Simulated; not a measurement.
# FeI2: easy axis and its convergence

Wanted: the anisotropy energy of FeI2 on more than one mesh.

Method: PBEsol with U = 4.5 eV on Fe d; plane-wave spin-polarised DFT, collinear, default PAW files, self-consistent single point.

## (1) The structure

The structure is trigonal, space group P-3m1 (No. 164). Conventional cell: a = 4.038 Å, b = 4.038 Å, c = 7.041 Å, α = 90.00°, β = 90.00°, γ = 120.00°. Fe has 6 I at 2.83 Å nearest. Nearest to I lie 3 Fe at 2.83 Å. Farther neighbours and most contacts between anions are not listed.

## (2) The magnetic state

The anisotropy is taken about the antiferromagnetic state from the start «antiferro q=(0,1/2,0) +−», the lowest with moments of 2 typed orders that finished; other orders were not tried. Wavevectors q are in fractions of the reciprocal vectors of the smallest cell of the crystal, not of the conventional one.

Contents of input.yaml:

```yaml
crystal:
  lattice:
    - [4.0375650635, 0.0, 0.0]
    - [-4.0375650634, 6.9932678288, 0.0]
    - [0.0, 0.0, 7.04060131]
  atoms:
    - { symbol: Fe, position: [0.0, 0.0, 0.0], spin: 4.0 }
    - { symbol: Fe, position: [0.0, 0.5, 0.0], spin: -4.0 }
    - { symbol: I, position: [0.33333333, 0.333333335, 0.2271585] }
    - { symbol: I, position: [0.33333333, 0.833333335, 0.2271585] }
    - { symbol: I, position: [0.66666667, 0.166666665, 0.7728415] }
    - { symbol: I, position: [0.66666667, 0.666666665, 0.7728415] }
magnetization:
  spin_polarized: true
kpoints:
  mp_grid: { grid: [10, 5, 6] }
hamiltonian:
  xc: pbesol
  hubbard:
    occupation_matrices:
      a0_more:
        matrix:
          - [0.998, 0.0, 0.0, 0.0, -0.0001]
          - [0.0, 0.9976, 0.0001, -0.0004, -0.0002]
          - [0.0, 0.0001, 0.9975, 0.0003, -0.0004]
          - [0.0, -0.0004, 0.0003, 0.9967, 0.0005]
          - [-0.0001, -0.0002, -0.0004, 0.0005, 0.9972]
      a0_less:
        matrix:
          - [0.0245, -0.0065, -0.0038, -0.0021, -0.0036]
          - [-0.0065, 0.2018, -0.1412, 0.1845, -0.0532]
          - [-0.0038, -0.1412, 0.3649, -0.2663, 0.1845]
          - [-0.0021, 0.1845, -0.2663, 0.5591, -0.2919]
          - [-0.0036, -0.0532, 0.1845, -0.2919, 0.222]
    sites:
      - { site: 0, l: d, u_eff: 4.5, starting_ns: [{ spin: up, occupation_matrix: a0_more }, { spin: down, occupation_matrix: a0_less }] }
      - { site: 1, l: d, u_eff: 4.5, starting_ns: [{ spin: up, occupation_matrix: a0_less }, { spin: down, occupation_matrix: a0_more }] }
    projectors: ortho-atomic
scf:
  occupations: { method: fermi_dirac, width: 0.05 }
  lower_state_search: "off"
checkpoint:
  write: ground.run
  compress: false
  write_wavefunctions: false
  write_every: 100000
```

Started as:

```bash
dft run input.yaml --threads 4 --pin off --max-ram 8192MiB --backend cpu --events-out ev --progress --plain --runs-dir out
```

Numbers of over 12 decimals in the logs are rounded to 6 here.

The program printed:

```text
Warning: crystal.symmetry: narrowed to the stabiliser of the occupation matrices — unitary ops 4 → 2, anti-unitary 4 → 2; lowered by the specified shells (site 0, l: d), (site 1, l: d); largest admitted image defect 4.4e-16, smallest excluded 5.8e-1 — at a splitting's scale: the group the occupation matrices' own texture admits
Engine: dft, aarch64-unknown-linux-gnu
Pseudopotentials: kind: paw
Pseudopotential: Fe, paw, valence charge 16, recommended cutoff 420 eV (normal), Fe.paw
Pseudopotential: I, paw, valence charge 17, recommended cutoff 420 eV (normal), I.paw
Functional definition: PBEsol
  exchange = pbesol_x
  correlation = pbesol_c
Crystal: 6 atoms, lattice volume = 198.797 Å³
Basis set: ecut = 420 eV, 3885 PW (Γ)
Bands: 65, of which v1, the nominal top of the filled ones, is band 50 counted from 1 (49 counted from 0)
Symmetry: 2 space group operations
k-points: 152 of 300
Non-local potential: Fe, projectors of the file, l = 0: 3, l = 1: 2, l = 2: 3, l = 3: 1
Non-local potential: I, projectors of the file, l = 0: 2, l = 1: 2, l = 2: 2, l = 3: 2
PAW form: soft (Blöchl's): semilocal exchange-correlation on the pseudo side does not see the compensation charge
PAW frozen core: Fe, regenerated for the run's functional, and the local potential with it (the file was generated under x = pbe(κ = 0.804, μ = 0.219515), c = pbe(β = 0.066725))
PAW frozen core: I, regenerated for the run's functional, and the local potential with it (the file was generated under x = pbe(κ = 0.804, μ = 0.219515), c = pbe(β = 0.066725))
PAW one-centre angular grid: Fe, 590 points (default); XC on 64 Gauss nodes
PAW one-centre angular grid: I, 590 points (default); XC on 64 Gauss nodes
Initial density: superposition of atomic densities (chi_scale 0.1, normalization cell, long waves kept (reshape's long-wave potential 0.12 eV rms))
Starting moments: Σ|m| = 8 μB on 2 of 6 sites
Initial wavefunctions: pseudopotential atomic-orbital guess
Functional: x = pbesol(κ = 0.804, μ = 0.123457), c = pbesol(β = 0.046)
SCF iter   1: F=—  HF=-38628.960796 eV  |F-HF|=—  |Δ(HF+E_count)|=         —  Δρ=1.01e-1 (↑1.01e-1 ↓1.01e-1)  dr2=7.60e1  dr2_m=7.10e0  M=0.000 μB ∫|m|=4.706 μB  β_m=0.30  ethr=3.10e-3  ⟨swp⟩=7.2  Hψ=40340  notcnv=0  defer=194
preconditioner: auto → Kerker (q_TF=auto, 2.433 Å⁻¹)  [metal: Δε(μ)=0.002 eV  Ē_g=10.039 eV  σ=0.050 eV  W_gap=0.01  n_scr=46 (ndim 8)  ℏωp=17.5 eV  f_vac=0.145  D(μ)=11.29/eV (n_scr^D=96)]
spin=Collinear: Kerker preconditioning applied to the charge; magnetization (m = ρ↑ − ρ↓) channel mixes plain (no charge-response kernel on spin).
SCF iter   2: F=—  HF=-38625.361826 eV  |F-HF|=—  |Δ(HF+E_count)|=    3.60e0  Δρ=3.78e-2 (↑3.78e-2 ↓3.78e-2)  dr2=4.15e0  dr2_m=7.27e-1  M=0.000 μB ∫|m|=7.632 μB  β_m=1.00  ethr=3.10e-3  ⟨swp⟩=4.1  Hψ=23394  notcnv=0  defer=841
preconditioner: auto → Resta (q_TF=auto, 2.433 Å⁻¹)  ε∞=4.1  [insulator: Δε(μ)=2.136 eV  Ē_g=9.896 eV  σ=0.050 eV  W_gap=1.00  n_scr=46 (ndim 8)  ℏωp=17.5 eV  f_vac=0.133  D(μ)=0.00/eV (n_scr^D=0)  ε∞_Penn≈4.1]
spin=Collinear: Resta preconditioning applied to the charge; magnetization (m = ρ↑ − ρ↓) channel mixes plain (no charge-response kernel on spin).
SCF iter   3: F=—  HF=-38624.640519 eV  |F-HF|=—  |Δ(HF+E_count)|=   7.21e-1  Δρ=1.85e-2 (↑1.85e-2 ↓1.85e-2)  dr2=1.27e0  dr2_m=9.89e-3  M=0.000 μB ∫|m|=7.689 μB  β_m=1.00  ethr=3.10e-3  ⟨swp⟩=2.0  Hψ=19072  notcnv=0  defer=1454
SCF iter   4: F=—  HF=-38624.559780 eV  |F-HF|=—  |Δ(HF+E_count)|=   8.07e-2  Δρ=6.07e-3 (↑6.07e-3 ↓6.07e-3)  dr2=1.37e-1  dr2_m=7.69e-3  M=0.000 μB ∫|m|=7.650 μB  β_m=0.30  ethr=1.27e-3  ⟨swp⟩=3.0  Hψ=20750  notcnv=0  defer=1387
Mixer restart at iter 4: flushing history
spin-set hold released at iteration 4 (site moments contracting): the magnetisation degrees of freedom join the quasi-Newton model from the next iteration; the mixer history was flushed
[...]
SCF iter  25: F=—  HF=-38624.780182 eV  |F-HF|=—  |Δ(HF+E_count)|=   1.93e-5  Δρ=5.19e-5 (↑5.19e-5 ↓5.19e-5)  dr2=7.89e-6  dr2_m=1.61e-6  M=0.000 μB ∫|m|=7.684 μB  β_m=0.77  ethr=1.24e-10  ⟨swp⟩=4.1  Hψ=25807  notcnv=0  defer=1291  recentre
SCF iter  26: F=—  HF=-38624.780189 eV  |F-HF|=—  |Δ(HF+E_count)|=   7.04e-6  Δρ=3.81e-5 (↑3.81e-5 ↓3.81e-5)  dr2=3.83e-6  dr2_m=9.78e-7  M=0.000 μB ∫|m|=7.684 μB  β_m=0.91  ethr=1.24e-10  ⟨swp⟩=4.0  Hψ=24296  notcnv=0  defer=1291
SCF iter  27: F=—  HF=-38624.780201 eV  |F-HF|=—  |Δ(HF+E_count)|=   1.21e-5  Δρ=1.57e-5 (↑1.57e-5 ↓1.57e-5)  dr2=4.48e-7  dr2_m=2.04e-7  M=0.000 μB ∫|m|=7.683 μB  β_m=0.93  ethr=1.24e-10  ⟨swp⟩=4.1  Hψ=25443  notcnv=0  defer=1291
SCF iter  28: F=—  HF=-38624.780214 eV  |F-HF|=—  |Δ(HF+E_count)|=   1.26e-5  Δρ=1.56e-5 (↑1.56e-5 ↓1.56e-5)  dr2=7.44e-7  dr2_m=1.66e-7  M=0.000 μB ∫|m|=7.682 μB  β_m=0.50  ethr=1.24e-10  ⟨swp⟩=4.0  Hψ=25554  notcnv=0  defer=1291
SCF iter  29: F=—  HF=-38624.780225 eV  |F-HF|=—  |Δ(HF+E_count)|=   1.08e-5  Δρ=1.73e-5 (↑1.73e-5 ↓1.73e-5)  dr2=5.41e-7  dr2_m=2.58e-7  M=0.000 μB ∫|m|=7.682 μB  β_m=0.97  ethr=1.24e-10  ⟨swp⟩=4.1  Hψ=26041  notcnv=0  defer=1291
SCF iter  30: F=—  HF=-38624.780228 eV  |F-HF|=—  |Δ(HF+E_count)|=   3.58e-6  Δρ=2.81e-5 (↑2.81e-5 ↓2.81e-5)  dr2=8.40e-7  dr2_m=7.08e-7  M=0.000 μB ∫|m|=7.680 μB  β_m=0.98  ethr=1.24e-10  ⟨swp⟩=4.6  Hψ=27115  notcnv=0  defer=1291  recentre
SCF iter  31: F=—  HF=-38624.780229 eV  |F-HF|=—  |Δ(HF+E_count)|=   3.42e-7  Δρ=1.47e-5 (↑1.47e-5 ↓1.47e-5)  dr2=2.42e-7  dr2_m=1.92e-7  M=0.000 μB ∫|m|=7.681 μB  β_m=0.81  ethr=1.24e-10  ⟨swp⟩=4.2  Hψ=26181  notcnv=0  defer=1291
SCF iter  32: F=—  HF=-38624.780232 eV  |F-HF|=—  |Δ(HF+E_count)|=   2.93e-6  Δρ=4.94e-6 (↑4.94e-6 ↓4.94e-6)  dr2=4.46e-8  dr2_m=2.10e-8  M=0.000 μB ∫|m|=7.681 μB  β_m=0.91  ethr=1.00e-10  ⟨swp⟩=1.0  Hψ=36176  notcnv=0
SCF iter  33: F=—  HF=-38624.780232 eV  |F-HF|=—  |Δ(HF+E_count)|=   3.39e-7  Δρ=5.01e-6 (↑5.01e-6 ↓5.01e-6)  dr2=4.56e-8  dr2_m=1.94e-8  M=0.000 μB ∫|m|=7.680 μB  β_m=0.95  ethr=4.46e-11  ⟨swp⟩=4.1  Hψ=31291  notcnv=0
SCF iter  34: F=-38624.780232 eV  HF=-38624.780232 eV  |F-HF|=1.06e-8  |Δ(HF+E_count)|=   2.70e-7  Δρ=1.51e-6 (↑1.51e-6 ↓1.51e-6)  dr2=3.80e-9  dr2_m=2.00e-9  M=0.000 μB ∫|m|=7.680 μB  ethr=4.46e-11  ⟨swp⟩=3.5  Hψ=25876  notcnv=0
SCF 1 converged in 34 iterations: F = -38624.780232 eV  dr2 = 3.80e-9
[...]
SCF converged after 34 iterations
Magnetization: 0.0000 μB (50.0000 up, 50.0000 down)
Absolute magnetization: 7.6789 μB (∫|ρ↑−ρ↓|, with the PAW one-centre terms)
Spin contamination: 4.0063 ħ² per cell (⟨S²⟩ above its minimum at these occupations)
Per-site moments (μB) at R_I (Å): [(3.609019, 1.166131), (-3.609019, 1.166131), (-0.019406, 1.166131), (0.019406, 1.166131), (0.019406, 1.166131), (-0.019406, 1.166131)]
Free energy (F): -38624.780232 eV
Harris-Foulkes:  -38624.780232 eV  (|F-HF|=1.06e-8)
Internal energy: -38624.780232 eV  (E = F + TS)
E sigma→0 (E₀):  -38624.780232 eV
Fermi energy:    7.296849 eV
--- Per-component energies (eV) ---
  E_band       = -2329.737546
  E_kinetic    = 1434.868436
  E_local      = -16002.328506  (includes V_loc(G=0)·N_el)
  E_nonlocal   = 110.509631
  E_hartree    = 7618.039509
  E_xc         = -733.039210
  E_vxc        = -803.406983  (∫ρ·V_xc dr)
  E_hubbard    = 1.607564  (on-site DFT+U / exact-exchange correction)
  E_vhub       = -25.422717  (the Hubbard potential's part of the band-sum identity)
  E_paw        = -21628.002822  (= ΣΔE_a)
  E_vpaw       = -2280.042269  (= ΣTr[D̂ρ^β])
  E_aug_tail   = 0.001912  (compensation charges beyond the density's cutoff)
  E_ewald      = -9428.443718
  E_core_change = 2.006972  (= ΣΔE_core)
  E_smearing   = -0.000000  (= −TS)
  E_closure    = 0.000000  (closes the sum)
  Σ components = -38624.780232   (vs F -38624.780232, Δ=0.00e0)
--- Specified on-site occupations, and those of the state reported ---
  electrons in the specified blocks: 12.7186 specified, 12.7279 found
  site 0 (l=d) ↓: largest change of an orbital's occupation 0.0782; electrons 1.3723 specified, 1.3758 found; spectral distance 0.0037
  site 1 (l=d) ↑: largest change of an orbital's occupation 0.0782; electrons 1.3723 specified, 1.3758 found; spectral distance 0.0037
  site 0 (l=d) ↑: largest change of an orbital's occupation 0.0008; electrons 4.9870 specified, 4.9881 found; spectral distance 0.0010
  site 1 (l=d) ↓: largest change of an orbital's occupation 0.0008; electrons 4.9870 specified, 4.9881 found; spectral distance 0.0010
Occupation matrices written to <dir>
```

It took 1.7 min on 4 threads of Arm Neoverse V1, shared host; peak memory 2.7 GiB.

Reading the cycles: dr2 is the Hartree energy of the density residual (eV), the measure of convergence; HF is the Harris–Foulkes estimate of the energy, which meets the free energy F at convergence.

Site moment by atom:

| atom | site moment (μB) |
| --- | --- |
| Fe1 | 3.61 |
| Fe2 | -3.61 |
| I3 | -0.02 |
| I4 | 0.02 |
| I5 | 0.02 |
| I6 | -0.02 |

## (3) Anisotropy on a 6×3×4 mesh

Without spin–orbit coupling the computed energy does not depend on the moments' direction. This run adds it in second variation and turns the moments along several directions.

Contents of input.yaml:

```yaml
crystal:
  lattice:
    - [4.0375650635, 0.0, 0.0]
    - [-4.0375650634, 6.9932678288, 0.0]
    - [0.0, 0.0, 7.04060131]
  atoms:
    - { symbol: Fe, position: [0.0, 0.0, 0.0], spin: 3.6 }
    - { symbol: Fe, position: [0.0, 0.5, 0.0], spin: -3.6 }
    - { symbol: I, position: [0.33333333, 0.333333335, 0.2271585] }
    - { symbol: I, position: [0.33333333, 0.833333335, 0.2271585] }
    - { symbol: I, position: [0.66666667, 0.166666665, 0.7728415] }
    - { symbol: I, position: [0.66666667, 0.666666665, 0.7728415] }
magnetization:
  spin_polarized: true
kpoints:
  mp_grid: { grid: [10, 5, 6] }
hamiltonian:
  xc: pbesol
  hubbard:
    sites: [{ species: Fe, l: d, u_eff: 4.5, starting_ns: occupation_matrices }]
    projectors: ortho-atomic
scf:
  occupations: { method: fermi_dirac, width: 0.05 }
  lower_state_search: "off"
output:
  eigenstates:
    nscf_kmesh: { grid: [6, 3, 4] }
    top_band: c100
    magnetocrystalline_anisotropy: {}
checkpoint:
  read: ground.run
```

The program printed:

```text
[...]
Warning: checkpoint.read: this deck types DFT+U occupations (hamiltonian.hubbard.sites[].starting_ns) that are not shown to be those of the saved run. The run lays them and its moments on the saved charge alone, without the saved matrices and orbitals. Where it can, it adopts starting moments for atoms that the deck gives none. It can end on another state than the saved one. A deck that types no starting_ns takes the saved state as far as its other differences allow
hamiltonian.hubbard.sites[].starting_ns: atoms 0, 1 take their starting occupation matrices from occupation_matrices, whose run converged
[...]
Crystal: 6 atoms, lattice volume = 198.797 Å³
Basis set: ecut = 420 eV, 3885 PW (Γ)
Bands: 65, of which v1, the nominal top of the filled ones, is band 50 counted from 1 (49 counted from 0)
Symmetry: 2 space group operations
k-points: 152 of 300
[...]
Starting moments: Σ|m| = 7.2 μB on 2 of 6 sites
[...]
the translation (0, 0.5, 0) carries every atom to within crystal.symmetry.tolerance of an atom of its element with the starting moment reversed, but both spin channels are solved: the run starts from a saved state that isn't shown to keep it, or this solve from the single point that its walk made first
iter 1 solved again at ethr=1.83e-4 eV; its pass at ethr=3.10e-3 eV (dr2=1.83e-1 eV) is discarded
[...]
SCF iter  12: F=—  HF=-38624.779526 eV  |F-HF|=—  |Δ(HF+E_count)|=   6.53e-4  Δρ=3.56e-5 (↑3.56e-5 ↓3.56e-5)  dr2=9.01e-6  dr2_m=1.16e-6  M=0.000 μB ∫|m|=7.680 μB  β_m=0.30  ethr=5.55e-9  ⟨swp⟩=2.0  Hψ=32356  notcnv=0  defer=1927
[...]
spin-set hold released at iteration 12 (settled: charge residual and site-moment steps within their bounds): the magnetisation degrees of freedom join the quasi-Newton model from the next iteration; the mixer history was flushed
SCF iter  13: F=—  HF=-38624.779878 eV  |F-HF|=—  |Δ(HF+E_count)|=   3.52e-4  Δρ=3.07e-5 (↑3.07e-5 ↓3.07e-5)  dr2=6.96e-6  dr2_m=8.95e-7  M=0.000 μB ∫|m|=7.680 μB  β_m=0.65  ethr=5.55e-9  ⟨swp⟩=2.0  Hψ=32370  notcnv=0  defer=1931
[...]
SCF iter  17: F=-38624.780232 eV  HF=-38624.780232 eV  |F-HF|=9.46e-10  |Δ(HF+E_count)|=   1.67e-8  Δρ=4.99e-7 (↑4.99e-7 ↓4.95e-7)  dr2=4.82e-10  dr2_m=2.35e-10  M=0.000 μB ∫|m|=7.680 μB  ethr=1.91e-11  ⟨swp⟩=1.0  Hψ=53318  notcnv=0
SCF 1 converged in 17 iterations: F = -38624.780232 eV  dr2 = 4.82e-10
[...]
NSCF: frozen V_eff on 38 k-points
Magnetocrystalline anisotropy: 0 of 38 k-points coupled
Magnetocrystalline anisotropy: 38 of 38 k-points coupled
WARN: output.eigenstates.magnetocrystalline_anisotropy: its error can be most of it. The directions' energies differ by 4.24e-3 eV, and taking the induced magnetisation to first order in the spin–orbit coupling leaves an estimated error of 5.04e-3 eV. Compare self-consistent runs with magnetization.spin_orbit
SCF converged after 17 iterations
an eigenvalue changed by more than its tolerance at an iteration that met the thresholds in force, so the SCF went on 1 time: the last check found none over its tolerance
Magnetization: 0.0000 μB (50.0000 up, 50.0000 down)
Absolute magnetization: 7.6789 μB (∫|ρ↑−ρ↓|, with the PAW one-centre terms)
[...]
Per-site moments (μB) at R_I (Å): [(3.609018, 1.166131), (-3.609018, 1.166131), (-0.019406, 1.166131), (0.019406, 1.166131), (0.019406, 1.166131), (-0.019406, 1.166131)]
Free energy (F): -38624.780232 eV
[...]
Internal energy: -38624.780232 eV  (E = F + TS)
E sigma→0 (E₀):  -38624.780232 eV
Fermi energy:    7.296840 eV
[...]
--- Specified on-site occupations, and those of the state reported ---
  electrons in the specified blocks: 12.7279 specified, 12.7279 found
[...]
--- Band table (eV; the first three rows and the last of 304) ---
  k-point 0 ↑: bands = [... 46 lower, 5.8819, 5.9230, 6.0053, 6.1584, 8.5778, 8.6447, 8.8630, 9.4606, ... 11 higher]
  k-point 1 ↑: bands = [... 46 lower, 5.8653, 5.9058, 6.0366, 6.1527, 8.5752, 8.6454, 8.8852, 9.4584, ... 11 higher]
  k-point 2 ↑: bands = [... 46 lower, 5.8378, 5.8776, 6.0816, 6.1395, 8.5601, 8.6523, 8.9227, 9.4535, ... 11 higher]
  k-point 151 ↓: bands = [... 46 lower, 4.7442, 4.8263, 5.3882, 5.7894, 8.4272, 8.6795, 8.9121, 9.6422, ... 11 higher]
Occupation matrices written to <dir>
```

It took 3.6 min on 4 threads; peak memory 3 GiB.

Numbers from this step:

* free energy: -38624.7802 eV
* gap by band count: 2.113 eV
* symmetry operations: 2
* gap on the k-mesh: 2.113 eV
* final state: antiferromagnetic
* electrons in the Hubbard shells: 6.364, 6.364 electrons
* kernel scale: 1.015
* Goldstone residual: 0.008684

Force theorem, second variation; meV a cell from the first direction. Anisotropy, by row:

| x | y | z | energy (meV) | energy tetrahedra (meV) | beyond first order (meV) | on atom Fe1 (meV) | on atom Fe2 (meV) | on atom I3 (meV) | on atom I4 (meV) | on atom I5 (meV) |
| --- | --- | --- | --- | --- | --- | --- | --- | --- | --- | --- |
| 1 | 0 | 0 | 0 | 0 | 0.9861 | 0 | 0 | 0 | 0 | 0 |
| 0 | 1 | 0 | 3.602 | 3.602 | 0.02123 | 1.41 | 1.41 | 0.492 | 0.492 | 0.492 |
| 0 | 0 | 1 | 0.2404 | 0.2404 | 3.156 | -0.5889 | -0.5889 | 0.1425 | 0.1425 | 0.1425 |
| 0.7071 | 0.7071 | 0 | 0.01785 | 0.01785 | 0.8022 | -0.2439 | -0.2439 | 0.1275 | 0.1275 | 0.1275 |
| 0.7071 | -0.7071 | 0 | 3.588 | 3.588 | 0.03413 | 1.658 | 1.658 | 0.3603 | 0.3603 | 0.3603 |
| 0 | 0.7071 | 0.7071 | 2.554 | 2.554 | 0.7606 | 0.6409 | 0.6409 | 0.4839 | 0.4839 | 0.4839 |
| 0 | 0.7071 | -0.7071 | 0.5579 | 0.5579 | 0.5453 | 0.161 | 0.161 | 0.143 | 0.143 | 0.143 |
| 0.7071 | 0 | 0.7071 | 0.925 | 0.925 | 5.042 | -0.2361 | -0.2361 | 0.0437 | 0.0437 | 0.0437 |
| -0.7071 | 0 | 0.7071 | -0.6337 | -0.6337 | 0.1606 | -0.3506 | -0.3506 | 0.08094 | 0.08094 | 0.08094 |
| 0.36 | 0.48 | 0.8 | 1.453 | 1.453 | 3.683 | -0.1649 | -0.1649 | 0.2792 | 0.2792 | 0.2792 |

Energies count from the first direction. A cell here is the cell of the run, with 6 atoms. «Beyond first order» is the run's estimate of what its approximation leaves out. The last columns give the parts found on single atoms (the first five of 6), which need not add up to the whole.

The directions spread over 4.24 meV a cell, the easiest of those tried, (-0.71, 0.00, 0.71), lying 45° from the conventional c axis. The largest of the run's measures of uncertainty (scatter between sub-meshes where computed, gap between the sums, terms beyond first order) is 5.04 meV.

(Continued in part 2 of 2.)

[Logs and program files are shortened in this print: banners, set-up blocks, solver, clock and traceback lines can be left out without a mark of their own.]

[Logs are printed without paths, hosts, clocks, repeated set-up lines and the standing remarks that a program may print on its own settings, such as how far it seeks lower states.]

[Hosts, paths, dates, database ids (printed as entryN), source tags and the programs' standing remarks are cut or masked in the printed files.]

[Where a cell is said to come from a database of computed structures, the database is the Materials Project.]
